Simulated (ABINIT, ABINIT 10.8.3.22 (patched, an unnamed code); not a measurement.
**CaO (Fm-3m): one start, several treatments of the self-energy**

Aim: compare treatments of exchange, screening and correlation for the gap of CaO (Fm-3m).

Main program and level: ABINIT 10.8.3.22 (patched build); PBE and many-body steps on it, plane waves.

**1. Starting point**

It takes space group Fm-3m (No. 225, cubic). Conventional cell: a = 4.807 Å, b = 4.807 Å, c = 4.807 Å, α = 90.00°, β = 90.00°, γ = 90.00°. Nearest to Ca lie 6 O at 2.40 Å. O has 6 Ca at 2.40 Å nearest. Farther neighbours and most contacts between anions are not listed.

The cell and positions are those that the Materials Project relaxed with its own functionals (PBE, PBE+U or r2SCAN), kept fixed.

**2. Empty states on the mesh, 4×4×4 mesh, 98 bands**

This step: ABINIT 10.8.3.22 (patched build); DFT, PBE, plane waves, norm-conserving pseudopotentials.

The sums over transitions need many empty states on a uniform mesh; this step solves for them.

run.abi

```
acell 3*1.0 Angstrom
rprim 
  -0.000000000000 2.403555696000 2.403555696000
  2.403555696000 -0.000000000000 2.403555696000
  2.403555696000 2.403555696000 -0.000000000000
ntypat 2
znucl 20 8
natom 2
typat 1 2
xred 
  0.000000000000 0.000000000000 0.000000000000
  0.500000000000 0.500000000000 0.500000000000
pp_dirpath "pseudos"
pseudos "Ca.upf, O.upf"
ecut 36
ngkpt 4 4 4
nshiftk 1
shiftk 0 0 0
kptopt 1
chksymbreak 0
iscf -2
irdden 1
istwfk *1
nband 98
nbdbuf 8
tolwfr 1e-09
nstep 60
prtvol 0
indata_prefix "in"
outdata_prefix "out"
tmpdata_prefix "tmp"
```

Launch:

```
$ abinit run.abi > log
```

Numbers of over 12 decimals in the logs are rounded to 6 here.

The log of the run:

```text
.Version 10.8.3.22 of ABINIT. v10.8.2 released Aug 2026.

 Symmetries : space group Fm -3 m (#225); Bravais cF (face-center cubic)
[... echo of the input left out ...]
== DATASET  1 ==================================================================
-   mpi_nproc: 1, omp_nthreads: -1 (-1 if OMP is not activated)

--- !DatasetInfo
iteration_state: {dtset: 1, }
dimensions: {natom: 2, nkpt: 8, mband: 98, nsppol: 1, nspinor: 1, nspden: 1, mpw: 1964, }
cutoff_energies: {ecut:  36.0, pawecutdg:  -1.0, }
[...]
4.18821    4.18821    4.18821    4.27005    4.27005    4.28286    4.33639    4.33639
   4.33639    4.36491    4.36491    4.36491    4.44859    4.44901    4.44945    4.44994
   4.45043    4.45562
 prteigrs : prtvol=0 or 1, do not print more k-points.

== END DATASET(S) ==============================================================
================================================================================

 -outvars: echo values of variables after computation  --------
            nband          98
             nkpt           8
          spgroup         225
 [... the other variables as echoed above ...]

 Calculation completed.
```

Elapsed: 37 s, on 1 MPI rank of Arm Neoverse V1, shared host; peak memory 0.08 GiB.

This step gave:

- gap: 3.662 eV
- k of the valence top: 0, 0, 0
- k of the conduction bottom: 0.5, 0.5, 0
- least direct gap: 4.035 eV
- k points computed: 8
- lowest point of the top converged band, above the valence top: 104.9960 eV

On this mesh the gap is 3.662 eV.

The density comes from a self-consistent run that is not shown.

**3. Screening, 4×4×4 mesh, 41 bands, screening to 141.5 eV**

The RPA dielectric matrix is built and inverted for each q.

This step: RPA screening on PBE, plane waves, norm-conserving pseudopotentials.

run.abi: that of step 2 with these lines changed.

```diff
@@ -20,10 +20,11 @@
 chksymbreak 0
-iscf -2
-irdden 1
 istwfk *1
-nband 98
-nbdbuf 8
-tolwfr 1e-09
-nstep 60
-prtvol 0
+occopt 1
+irdwfk 1
+optdriver 3
+nband 41
+ecuteps 5.2
+inclvkb 2
+awtr 1
+symchi 1
 indata_prefix "in"
```

Launch:

```
$ abinit run.abi > log
```

The log of the run:

```text
.Version 10.8.3.22 of ABINIT. v10.8.2 released Aug 2026.

 Symmetries : space group Fm -3 m (#225); Bravais cF (face-center cubic)
[... echo of the input left out ...]
== DATASET  1 ==================================================================
-   mpi_nproc: 1, omp_nthreads: -1 (-1 if OMP is not activated)

--- !DatasetInfo
iteration_state: {dtset: 1, }
dimensions: {natom: 2, nkpt: 8, mband: 41, nsppol: 1, nspinor: 1, nspden: 1, mpw: 1964, }
cutoff_energies: {ecut:  36.0, pawecutdg:  -1.0, }
electrons: {nelect:   1.60000000E+01, charge:   0.00000000E+00, occopt:   1.00000000E+00, tsmear:   1.00000000E-02, }

 SCREENING: Calculation of the susceptibility and dielectric matrices

 Based on a program developped by R.W. Godby, V. Olevano, G. Onida, and L. Reining.
 Incorporated in ABINIT by V. Olevano, G.-M. Rignanese, and M. Torrent.
.Using double precision arithmetic ; gwpc =  8

[... cell and pseudopotentials left out ...]
--------------------------------------------------------------------------------

 ==== K-mesh for the wavefunctions ====
 Number of points in the irreducible wedge :     8
[... list of points left out ...]
 Together with 48 symmetry operations and time-reversal symmetry
 yields    64 points in the full Brillouin Zone.

 ==== Q-mesh for the screening function ====
 Number of points in the irreducible wedge :     8
[... list of points left out ...]
 Together with 48 symmetry operations and time-reversal symmetry
 yields    64 points in the full Brillouin Zone.

 setmesh: FFT mesh size selected  =    24x   24x   24
          total number of points  =        13824

 vcoul_init : cutoff-mode = AUXILIARY_FUNCTION
 q-points for optical limit:   1
     1)      0.000010    0.000020    0.000030

- screening: taking advantage of time-reversal symmetry
- Maximum band index for partially occupied states nbvw = 8
- Remaining bands to be divided among processors   nbcw = 33
- Number of bands treated by each node ~33

 Number of electrons calculated from density =   16.0000; Expected =   16.0000
 average of density, n =  0.085375
 r_s =    1.4088
 omega_plasma =   28.1852 [eV]

 calculating chi0 at frequencies [eV] :
  1    0.000000E+00    0.000000E+00
  2    0.000000E+00    2.818519E+01

--------------------------------------------------------------------------------
  q-point number  1        q = ( 0.000000, 0.000000, 0.000000) [r.l.u.]
--------------------------------------------------------------------------------
[... chi0 elements left out ...]
 For q-point:  0.000010 0.000020 0.000030
  dielectric constant =   3.6766
  dielectric constant without local fields =   4.0276

  Average fulfillment of the sum rule on Im[epsilon] for q-point    1 :     47.75  [%]
[... wings left out ...]
  q-point number  2        q = ( 0.250000, 0.000000, 0.000000) [r.l.u.]
--------------------------------------------------------------------------------
[... chi0 elements left out ...]
  Average fulfillment of the sum rule on Im[epsilon] for q-point    2 :     66.02  [%]

 [... 6 further q-points ...]
```

Wall time 12 s (1 MPI rank); peak memory 0.14 GiB.

Numbers from this step:

| Item | Value |
| --- | --- |
| ε∞ with local fields, on this mesh, along the program's q direction | 3.677 |
| the same without local fields | 4.028 |
| plasma frequency | 28.19 eV |
| plane waves in the screening matrix | 113 |

Local fields lower ε∞ by 9 %. On a Γ-centred mesh this coarse the value itself is usually too large, while a short band sum pulls it down.

**4. G0W0, Godby-Needs plasmon pole**

The self-energy is evaluated for the states that the input lists, and the levels follow from it, in one-shot runs by the linearised quasiparticle equation.

This step: G0W0 on PBE, plane waves, norm-conserving pseudopotentials.

run.abi: that of step 3 with these lines changed.

```diff
@@ -23,8 +23,17 @@
 irdwfk 1
-optdriver 3
+optdriver 4
 nband 41
+gwcalctyp 0
+ecutsigx 36
+symsigma 1
+nkptgw 2
+kptgw 
+  0.0000000000 0.0000000000 0.0000000000
+  0.5000000000 0.5000000000 0.0000000000
+bdgw 
+  6 12
+  7 10
 ecuteps 5.2
-inclvkb 2
-awtr 1
-symchi 1
+irdscr 1
+ppmodel 1
 indata_prefix "in"
```

Launch:

```
$ abinit run.abi > log
```

The log of the run:

```text
.Version 10.8.3.22 of ABINIT. v10.8.2 released Aug 2026.

 Symmetries : space group Fm -3 m (#225); Bravais cF (face-center cubic)
[... echo of the input left out ...]
== DATASET  1 ==================================================================
-   mpi_nproc: 1, omp_nthreads: -1 (-1 if OMP is not activated)

--- !DatasetInfo
iteration_state: {dtset: 1, }
dimensions: {natom: 2, nkpt: 8, mband: 41, nsppol: 1, nspinor: 1, nspden: 1, mpw: 1964, }
cutoff_energies: {ecut:  36.0, pawecutdg:  -1.0, }
electrons: {nelect:   1.60000000E+01, charge:   0.00000000E+00, occopt:   1.00000000E+00, tsmear:   1.00000000E-02, }

 SIGMA: Calculation of the GW corrections

 Based on a program developped by R.W. Godby, V. Olevano, G. Onida, and L. Reining.
 Incorporated in ABINIT by V. Olevano, G.-M. Rignanese, and M. Torrent.
.Using double precision arithmetic ; gwpc =  8

[... cell and pseudopotentials left out ...]
--------------------------------------------------------------------------------

 ==== K-mesh for the wavefunctions ====
 Number of points in the irreducible wedge :     8
[... list of points left out ...]
 Together with 48 symmetry operations and time-reversal symmetry
 yields    64 points in the full Brillouin Zone.

 ==== Q-mesh for screening function ====
 Number of points in the irreducible wedge :     8
[... list of points left out ...]
 Together with 48 symmetry operations and time-reversal symmetry
 yields    64 points in the full Brillouin Zone.

 vcoul_init : cutoff-mode = AUXILIARY_FUNCTION
 q-points for optical limit:   1
     1)      0.000010    0.000020    0.000030
 setmesh: FFT mesh size selected  =    36x   36x   36
          total number of points  =        46656

 Number of electrons calculated from density =   16.0000; Expected =   16.0000
 average of density, n =  0.085375
 r_s =    1.4088
 omega_plasma =   28.1852 [eV]

 === KS Band Gaps ===
  >>>> For spin  1
   Minimum direct gap =   4.0354 [eV], located at k-point      :   0.5000  0.5000  0.0000
   Fundamental gap    =   3.6617 [eV], Top of valence bands at :   0.0000  0.0000  0.0000
                                       Bottom of conduction at :   0.5000  0.5000  0.0000
 SIGMA fundamental parameters:
 PLASMON POLE MODEL  1
 number of plane-waves for SigmaX                 1917
 number of plane-waves for SigmaC and W            113
 number of plane-waves for wavefunctions          1917
 number of bands                                    41
 number of independent spin polarizations            1
 number of spinorial components                      1
 number of k-points in IBZ                           8
 number of q-points in IBZ                           8
 number of symmetry operations                      48
 number of k-points in BZ                           64
 number of q-points in BZ                           64
 number of frequencies for dSigma/dE                 9
 frequency step for dSigma/dE [eV]                0.25
 number of omega for Sigma on real axis              0
 max omega for Sigma on real axis  [eV]           0.00
 zcut for avoiding poles [eV]                     0.10

 EPSILON^-1 parameters (SCR file):
 dimension of the eps^-1 matrix on file            113
 dimension of the eps^-1 matrix used               113
 number of plane-waves for wavefunctions          1917
 number of bands                                    41
 number of q-points in IBZ                           8
 number of frequencies                               2
 number of real frequencies                          1
 number of imag frequencies                          1

 matrix elements of self-energy operator (all in [eV])

 Perturbative Calculation

--- !SelfEnergy_ee
iteration_state: {dtset: 1, }
kpoint     : [   0.000,    0.000,    0.000, ]
spin       : 1
KS_gap     :    4.745
QP_gap     :    6.045
Delta_QP_KS:    1.300
data: !SigmaeeData |
     Band     E0 <VxcDFT>   SigX SigC(E0)      Z dSigC/dE  Sig(E)    E-E0       E
        6   5.095 -19.399 -24.614   4.570   0.789  -0.268 -19.908  -0.510   4.585
        7   5.095 -19.399 -24.614   4.570   0.789  -0.268 -19.908  -0.510   4.585
        8   5.095 -19.399 -24.614   4.570   0.789  -0.268 -19.908  -0.510   4.585
        9   9.840 -10.909  -6.359  -3.617   0.847  -0.181 -10.119   0.791  10.631
       10  11.332 -13.905  -6.986  -4.162   0.844  -0.184 -11.577   2.328  13.660
       11  11.332 -13.905  -6.986  -4.162   0.844  -0.184 -11.577   2.328  13.660
       12  11.332 -13.905  -6.986  -4.162   0.844  -0.184 -11.577   2.328  13.660

--- !SelfEnergy_ee
iteration_state: {dtset: 1, }
kpoint     : [   0.500,    0.500,    0.000, ]
spin       : 1
KS_gap     :    4.035
QP_gap     :    6.218
Delta_QP_KS:    2.183
data: !SigmaeeData |
     Band     E0 <VxcDFT>   SigX SigC(E0)      Z dSigC/dE  Sig(E)    E-E0       E
        7   4.721 -18.930 -24.281   4.544   0.790  -0.266 -19.567  -0.637   4.084
        8   4.721 -18.930 -24.281   4.544   0.790  -0.266 -19.567  -0.637   4.084
        9   8.757 -11.435  -5.853  -3.767   0.852  -0.174  -9.889   1.546  10.303
       10  13.145 -16.134  -8.827  -4.153   0.834  -0.199 -13.503   2.631  15.776

== END DATASET(S) ==============================================================
================================================================================

 -outvars: echo values of variables after computation  --------
           etotal      0.0000000000E+00
            nband          41
             nkpt           8
          spgroup         225
 [... the other variables as echoed above ...]

 Calculation completed.
```

The job ended after 5.8 s (1 MPI rank; peak memory 0.15 GiB).

This step gave:

| Item | Value |
| --- | --- |
| G0W0 gap on the points computed | 5.718 eV |
| starting gap on the mesh | 3.662 eV |
| k of the valence top | 0, 0, 0 |
| k of the conduction bottom | 0.5, 0.5, 0 |
| Z at the valence top | 0.789 |
| Z at the conduction bottom | 0.852 |
| least direct G0W0 gap on the computed points | 6.046 eV |

The gap on the mesh goes from 3.66 eV to 5.72 eV, a correction of +2.06 eV.

**5. G0W0, Hybertsen-Louie plasmon pole**

run.abi: that of step 4 with these lines changed.

```diff
@@ -37,3 +37,3 @@
 irdscr 1
-ppmodel 1
+ppmodel 2
 indata_prefix "in"
```

Launch:

```
$ abinit run.abi > log
```

The log of the run:

```text
.Version 10.8.3.22 of ABINIT. v10.8.2 released Aug 2026.

 Symmetries : space group Fm -3 m (#225); Bravais cF (face-center cubic)
[... echo of the input left out ...]
== DATASET  1 ==================================================================
-   mpi_nproc: 1, omp_nthreads: -1 (-1 if OMP is not activated)

--- !DatasetInfo
iteration_state: {dtset: 1, }
dimensions: {natom: 2, nkpt: 8, mband: 41, nsppol: 1, nspinor: 1, nspden: 1, mpw: 1964, }
cutoff_energies: {ecut:  36.0, pawecutdg:  -1.0, }
electrons: {nelect:   1.60000000E+01, charge:   0.00000000E+00, occopt:   1.00000000E+00, tsmear:   1.00000000E-02, }

 SIGMA: Calculation of the GW corrections

 Based on a program developped by R.W. Godby, V. Olevano, G. Onida, and L. Reining.
 Incorporated in ABINIT by V. Olevano, G.-M. Rignanese, and M. Torrent.
.Using double precision arithmetic ; gwpc =  8

[... cell and pseudopotentials left out ...]
--------------------------------------------------------------------------------

 ==== K-mesh for the wavefunctions ====
 Number of points in the irreducible wedge :     8
[... list of points left out ...]
 Together with 48 symmetry operations and time-reversal symmetry
 yields    64 points in the full Brillouin Zone.

 ==== Q-mesh for screening function ====
 Number of points in the irreducible wedge :     8
[... list of points left out ...]
 Together with 48 symmetry operations and time-reversal symmetry
 yields    64 points in the full Brillouin Zone.

 vcoul_init : cutoff-mode = AUXILIARY_FUNCTION
 q-points for optical limit:   1
     1)      0.000010    0.000020    0.000030
 setmesh: FFT mesh size selected  =    36x   36x   36
          total number of points  =        46656

 Number of electrons calculated from density =   16.0000; Expected =   16.0000
[...]
number of omega for Sigma on real axis              0
 max omega for Sigma on real axis  [eV]           0.00
 zcut for avoiding poles [eV]                     0.10

 EPSILON^-1 parameters (SCR file):
 dimension of the eps^-1 matrix on file            113
 dimension of the eps^-1 matrix used               113
 number of plane-waves for wavefunctions          1917
 number of bands                                    41
 number of q-points in IBZ                           8
 number of frequencies                               2
 number of real frequencies                          1
 number of imag frequencies                          1

 matrix elements of self-energy operator (all in [eV])

 Perturbative Calculation

--- !SelfEnergy_ee
iteration_state: {dtset: 1, }
kpoint     : [   0.000,    0.000,    0.000, ]
spin       : 1
KS_gap     :    4.745
QP_gap     :    6.049
Delta_QP_KS:    1.304
data: !SigmaeeData |
     Band     E0 <VxcDFT>   SigX SigC(E0)      Z dSigC/dE  Sig(E)    E-E0       E
        6   5.095 -19.399 -24.614   4.293   0.825  -0.212 -20.160  -0.761   4.334
        7   5.095 -19.399 -24.614   4.293   0.825  -0.212 -20.160  -0.761   4.334
        8   5.095 -19.399 -24.614   4.293   0.825  -0.212 -20.160  -0.761   4.334
[...]
--- !SelfEnergy_ee
iteration_state: {dtset: 1, }
kpoint     : [   0.500,    0.500,    0.000, ]
spin       : 1
KS_gap     :    4.035
QP_gap     :    6.257
Delta_QP_KS:    2.222
data: !SigmaeeData |
     Band     E0 <VxcDFT>   SigX SigC(E0)      Z dSigC/dE  Sig(E)    E-E0       E
[...]
9   8.757 -11.435  -5.853  -4.066   0.888  -0.126 -10.089   1.346  10.103
       10  13.145 -16.134  -8.827  -4.392   0.889  -0.125 -13.544   2.590  15.735

== END DATASET(S) ==============================================================
================================================================================

 -outvars: echo values of variables after computation  --------
           etotal      0.0000000000E+00
            nband          41
             nkpt           8
          spgroup         225
 [... the other variables as echoed above ...]

 Calculation completed.
```

The job ended after 5.6 s (1 MPI rank; peak memory 0.15 GiB).

This step gave:

```
G0W0 gap on the points computed              : 5.769 eV
starting gap on the mesh                     : 3.662 eV
k of the valence top                         : 0, 0, 0
k of the conduction bottom                   : 0.5, 0.5, 0
Z at the valence top                         : 0.825
Z at the conduction bottom                   : 0.888
least direct G0W0 gap on the computed points : 6.049 eV
```

Against G0W0 in ABINIT (4×4×4 mesh, 41 bands, screening to 141.5 eV, Godby-Needs plasmon pole), the gap moves by +0.051 eV.

**6. G0W0, von der Linden-Horsch plasmon pole**

run.abi: that of step 5 with these lines changed.

```diff
@@ -37,3 +37,3 @@
 irdscr 1
-ppmodel 2
+ppmodel 3
 indata_prefix "in"
```

Launch:

```
$ abinit run.abi > log
```

The log of the run:

```text
.Version 10.8.3.22 of ABINIT. v10.8.2 released Aug 2026.

 Symmetries : space group Fm -3 m (#225); Bravais cF (face-center cubic)
[... echo of the input left out ...]
== DATASET  1 ==================================================================
-   mpi_nproc: 1, omp_nthreads: -1 (-1 if OMP is not activated)

--- !DatasetInfo
iteration_state: {dtset: 1, }
dimensions: {natom: 2, nkpt: 8, mband: 41, nsppol: 1, nspinor: 1, nspden: 1, mpw: 1964, }
cutoff_energies: {ecut:  36.0, pawecutdg:  -1.0, }
[...]
Band     E0 <VxcDFT>   SigX SigC(E0)      Z dSigC/dE  Sig(E)    E-E0       E
[...]
9   8.757 -11.435  -5.853  -4.085   0.903  -0.107 -10.082   1.352  10.109
       10  13.145 -16.134  -8.827  -4.258   0.891  -0.122 -13.416   2.718  15.863

== END DATASET(S) ==============================================================
================================================================================

 -outvars: echo values of variables after computation  --------
           etotal      0.0000000000E+00
            nband          41
             nkpt           8
          spgroup         225
 [... the other variables as echoed above ...]

 Calculation completed.
```

The job ended after 3.8 s (1 MPI rank; peak memory 0.15 GiB).

Numbers from this step:

```
G0W0 gap on the points computed              : 5.701 eV
starting gap on the mesh                     : 3.662 eV
k of the valence top                         : 0, 0, 0
k of the conduction bottom                   : 0.5, 0.5, 0
least direct G0W0 gap on the computed points : 5.978 eV
```

Against G0W0 in ABINIT (4×4×4 mesh, 41 bands, screening to 141.5 eV, Godby-Needs plasmon pole), the gap moves by −0.017 eV.

[end of part 1 of 2]

[Paths, hosts, dates, memory and timing lines, banners, echoed tables and standing remarks are left out of the program output.]

[Logs are printed without paths, hosts, clocks, repeated set-up lines and the standing remarks that a program may print on its own settings, such as how far it seeks lower states.]

[Runs of the session that timed out or met a known fault of the program may be left out.]

[Hosts, paths, dates, database ids (printed as entryN), source tags and the programs' standing remarks are cut or masked in the printed files.]

[G0W0 gaps are taken among the corrected bands and points alone; a level outside them can change the order at an edge.]

[Where the unnamed code stands beside ABINIT at settings called matched, ABINIT's density can come from a denser mesh and the files from another edition; pairs whose starting gaps differed by over 0.03 eV were left out, so agreement reads better than it is.]
